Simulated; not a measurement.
# GaP (F-43m): Ga_i (4-fold void), q = +1, part 2 of 2

One charge state (+1) of a self-interstitial in GaP (F-43m), run in a cell of 54 host atoms with 1 Ga put in.

Plane-wave PAW DFT, r2SCAN and HSE06; relaxation and single points of a defect supercell at fixed charge in a uniform background.

So far: The starting structure; Geometry, r2SCAN.

### 3. Single point on the relaxed structure

Level of this step: plane-wave PAW DFT, r2SCAN; single point of a supercell at fixed charge in a uniform background; PAW set soft_1.

This run also reports how far each state near the gap is spread.

Input file qp1.semi/input.yaml:

```yaml
crystal:
  checkpoint: "../qp1.relax.run"
  host: checkpoint
total_charge: 1
basis:
  ecutwfc: 500
  xc_grid: 2
hamiltonian:
  xc: r2scan
  pseudopotentials: { kind: paw, paw: { folder: soft_1 } }
kpoints:
  mp_grid: { grid: [2, 2, 2], shift: [0.5, 0.5, 0.5] }
scf:
  occupations: { method: fixed }
  max_iter: 80
output:
  forces: true
  charged_corrections:
    epsilon: 10.68
    static_epsilon: 12.72
    defect_position: [0.75, 0.083333, 0.75]
  eigenvalues: true
  eigenstates: { localisation: true }
checkpoint:
  read: "../qp1.relax.run"
  write: "../qp1.semi.run"
  compress: false
  write_wavefunctions: false
  write_every: 100000
```

On the command line:

```sh
> dft run input.yaml --threads 32 --pin off --max-ram 84787MiB --backend cuda --events-out ev --progress --plain --runs-dir out --max-vram 78GiB
```

Numbers of over 12 decimals in the logs are rounded to 6 here.

Output:

```text
[...]
crystal.checkpoint: the structure is that of <dir>, a `relax` run, at its step 5: its result, under r2scan at a charge of 1 e; 55 atoms read, 0 with a starting moment; crystal.structure_sha256 for this input is
[...]
device memory: the entry about to start is reckoned to put 14.8 GiB on a device that reports 159.6 GiB free (of which the cap on the GPU budget leaves the run 78.0 GiB)
GPU FFT provider: cuFFT
GPU libraries: cuBLAS 13.8.1, cuFFT 12.4.0, cuSOLVER 12.3.2
GPU matrix products: emulated (plane waves: as basis.precision tells), large ones in fixed point in workspaces of 1.00 GiB
Crystal: 55 atoms, lattice volume = 1093.658 Å³
Basis set: ecut = 500 eV, 27725 PW (Γ), exchange–correlation on 180×180×180 points (8 copies of the dense FFT grid, shifted against one another)
Bands: 304, of which v1, the nominal top of the filled ones, is band 249 counted from 1 (248 counted from 0)
Symmetry: 1 space group operations
[...]
k-points: 4 of 8 (time reversal used)
[...]
GPU buffer pool allocated for 729000 grid points (all kernels)
GPU transforms: local potential and band sums: pruned to the plane-wave sphere, on 90×90×90
[...]
SCF iter   1: F=—  HF=-126658.059455 eV  |Δ(HF+E_count)|=         —  Δρ=7.48e-7  dr2=6.74e-9  dr2_τ=8.14e-11  Hψ=3007
[...]
SCF iter   2: F=-126658.059455 eV  HF=-126658.059455 eV  |Δ(HF+E_count)|=   2.42e-9  Δρ=4.89e-7  dr2=3.04e-9  dr2_τ=2.37e-11  Hψ=3224
SCF 1 converged in 2 iterations: F = -126658.059455 eV  dr2 = 3.04e-9
[...]
SCF converged after 2 iterations
Free energy (F): -126658.059455 eV
[...]
Internal energy: -126658.059455 eV  (E = F + TS)
E sigma→0 (E₀):  -126658.059455 eV
Fermi energy:    7.519548 eV
[...]
--- Forces (eV/Å), atoms counted from 1 ---
  atom   1  Ga     0.00402101     0.00088146     0.00373321
  atom   2  P      0.00089344     0.00196429     0.00080729
  [... 2 atoms left out ...]
  atom   5  Ga    -0.00036066     0.00077190     0.00618136
  [... 1 atom left out ...]
  [... 49 more lines of this table ...]
  max |Σ_I F_I| component: 3.57e-4 eV/Å
--- Charged-cell corrections in eV (Makov–Payne, q = +1.000 e, ε = 10.680 of the electrons, 12.720 with the ions) ---
[...]
E_corr1          = +0.188986  (monopole, q²α_M/2εL)
  F Makov-Payne    = n/a  (the rows are of the electrons' constant alone; dft place-levels tells what screens the charge)
[...]
--- Band table (eV) ---
[...]
```

It took 3.2 s on 1 × NVIDIA GB200 with 32 threads of Arm Neoverse V2, shared host; peak memory 2 GiB.

From eigenstates.tsv, first k-point; energies on the run's zero. The participation number counts the atoms that a state is spread over, of 55; bands count from 0.

```csv
spin,band,energy (eV),occupation,participation,largest share on,share
both,243,6.151,2.00,45.9,P8,0.04
both,244,6.371,2.00,45.4,P26,0.03
both,245,6.371,2.00,45.4,P14,0.03
both,246,6.942,2.00,42.6,P8,0.03
both,247,6.942,2.00,42.6,P8,0.03
both,248,7.112,2.00,12.6,Ga55,0.24
both,249,8.982,0.00,36.1,Ga55,0.07
both,250,9.171,0.00,51.6,Ga47,0.03
both,251,9.171,0.00,51.6,Ga5,0.03
both,252,9.273,0.00,47.0,Ga41,0.04
both,253,9.365,0.00,45.5,P8,0.04
```

Under r2SCAN at the first k-point of a 2×2×2 shifted mesh, the highest filled state is spread over 13 of 55 atoms, and the lowest empty one, 1.87 eV above it, is spread over 36 of 55 atoms.

### 4. Single point on the relaxed structure, HSE06

Exact exchange opens the gap and lessens the self-interaction that spreads bound carriers; this run is a single point, since a relaxation would cost many times more. This run also reports how far each state near the gap is spread.

qp1.hybm/input.yaml, as its differences from qp1.semi/input.yaml of step 3:

```diff
@@ -5,6 +5,6 @@
 basis:
-  ecutwfc: 500
+  ecutwfc: 420
   xc_grid: 2
 hamiltonian:
-  xc: r2scan
+  xc: hse06
   pseudopotentials: { kind: paw, paw: { folder: soft_1 } }
@@ -24,4 +24,3 @@
 checkpoint:
-  read: "../qp1.relax.run"
-  write: "../qp1.semi.run"
+  write: "../qp1.hybm.run"
   compress: false
```

Output:

```text
[...]
davidson cushion auto → on  (no smearing: the cushion is to keep the highest requested band from converging to the state above it; pin scf.eigensolver.cushion to override)
[...]
Crystal: 55 atoms, lattice volume = 1093.658 Å³
Basis set: ecut = 420 eV, 21331 PW (Γ), exchange–correlation on 160×160×160 points (8 copies of the dense FFT grid, shifted against one another)
Bands: 304, of which v1, the nominal top of the filled ones, is band 249 counted from 1 (248 counted from 0)
Symmetry: 1 space group operations
[...]
k-points: 4 of 8 (time reversal used)
[...]
SCF iter   1: F=—  HF=-126358.727906 eV  |Δ(HF+E_count)|=         —  Δρ=4.72e-2  dr2=1.84e1  Hψ=3787
[...]
SCF iter   2: F=—  HF=-126356.235158 eV  |Δ(HF+E_count)|=    2.49e0  Δρ=2.32e-2  dr2=3.84e0  Hψ=3706
[...]
hybrid outer 2: dexx = +2.774e-5 eV, tail = 6.51e-7 eV, Δε = 3.35e-3 eV (about 9.95e-5 eV left of the loop's levels), ΔF = 5.22e-3 eV/Å (tail 8.79e-4)
hybrid SCF converged: 2 outer / 15 inner (+9 warm-up), last move |dexx| = 2.77e-5 eV, tail = 6.51e-7 eV
Stability not checked: this state was not tested for a lower state beside it, because the functional holds exact exchange (a hybrid, or Hartree-Fock), whose exchange loop this test does not read (fock_operator; see scf.lower_state_search)
Free energy (F): -126384.570540 eV
[...]
Internal energy: -126384.570540 eV  (E = F + TS)
E sigma→0 (E₀):  -126384.570540 eV
Fermi energy:    7.395229 eV
[...]
--- Forces (eV/Å), atoms counted from 1 ---
  atom   1  Ga     0.00831887     0.00381186     0.00804777
  atom   2  P      0.00234185     0.00384727     0.00226245
  [... 2 atoms left out ...]
  atom   5  Ga    -0.05775293     0.05717711     0.06274354
  [... 1 atom left out ...]
  [... 49 more lines of this table ...]
  max |Σ_I F_I| component: 2.42e-4 eV/Å
[...]
E_corr1          = +0.188986  (monopole, q²α_M/2εL)
[...]
--- Band table (eV) ---
[...]
```

Wall time 17 s (1 × NVIDIA GB200 with 32 threads); peak memory 4.3 GiB; 1.7 min of CPU time.

Reading the cycles: dr2 is the Hartree energy of the density residual (eV), the measure of convergence; HF is the Harris–Foulkes estimate of the energy, which meets the free energy F at convergence.

Under HSE06 at a 2×2×2 shifted mesh the largest force component on this structure is 0.07 eV/Å.

Under HSE06 at the first k-point of a 2×2×2 shifted mesh, the highest filled state is spread over 12 of 55 atoms, and the lowest empty one, 2.20 eV above it, is spread over 35 of 55 atoms.

From the caveats of place-levels on the HSE06 run of this state at a 2×2×2 shifted mesh, each cut to its opening words:

- charge +1: how wide its charge is, is not read beside other atoms or cores, and a band state would take no correction

### 5. Outcome

```json
{
 "charge": "+1",
 "total moment": "none, the run has no spin polarisation",
 "energy gained in the first finished relaxation of this state as set up": "1.72 eV, from the start as set up",
 "largest displacement from the places given at the start (r2SCAN)": "0.18 Å",
 "neighbours of Ga55 (r2SCAN)": "Ga 2.54, Ga 2.54, Ga 2.54, Ga 2.54, P 2.76, P 2.76, P 2.76, P 2.76, P 2.77, P 2.77 Å",
 "correction by place-levels, image charge and alignment (HSE06)": "0.36 eV",
 "highest filled state at the first k-point (r2SCAN, 2×2×2 shifted mesh)": "spread over 13 of 55 atoms",
 "lowest empty state at the first k-point (r2SCAN, 2×2×2 shifted mesh)": "1.87 eV above it, spread over 36 of 55 atoms",
 "highest filled state at the first k-point (HSE06, 2×2×2 shifted mesh)": "spread over 12 of 55 atoms",
 "lowest empty state at the first k-point (HSE06, 2×2×2 shifted mesh)": "2.20 eV above it, spread over 35 of 55 atoms"
}
```

In words: At charge +1 the cell relaxes by 1.72 eV from its start (a figure that depends in part on that start) in its first finished relaxation; after the last one (r2SCAN) atoms stand up to 0.18 Å from the places given at the start; at the first k-point (r2SCAN, 2×2×2 shifted mesh) the highest filled state is spread over 13 of 55 atoms and the lowest empty one lies 1.87 eV above it. place-levels (HSE06) holds charge +1 at 0 μB, and puts (+2/+1) at 0.15 eV and (+1/0) at 2.26 eV above the valence top, with a gap of 2.29 eV. The energy fell by 1.722 eV from the randomly displaced start; against the sites as typed, Ga47 ends farthest off, by 0.18 Å, once the mean shift is taken out. What this leaves open (r2SCAN results): r2SCAN makes the gap too small and tends to spread out bound carriers.

[Logs are printed without paths, hosts, clocks, repeated set-up lines and the standing remarks that a program may print on its own settings, such as how far it seeks lower states.]

[Hosts, paths, dates, database ids (printed as entryN), source tags and the programs' standing remarks are cut or masked in the printed files.]

[A defect's name tells the site on which it was built; relaxed atoms can leave that site.]

[For some hosts the program warned that the k-mesh of the response run may be too coarse for force constants and the static dielectric constant; such warnings are not shown here.]
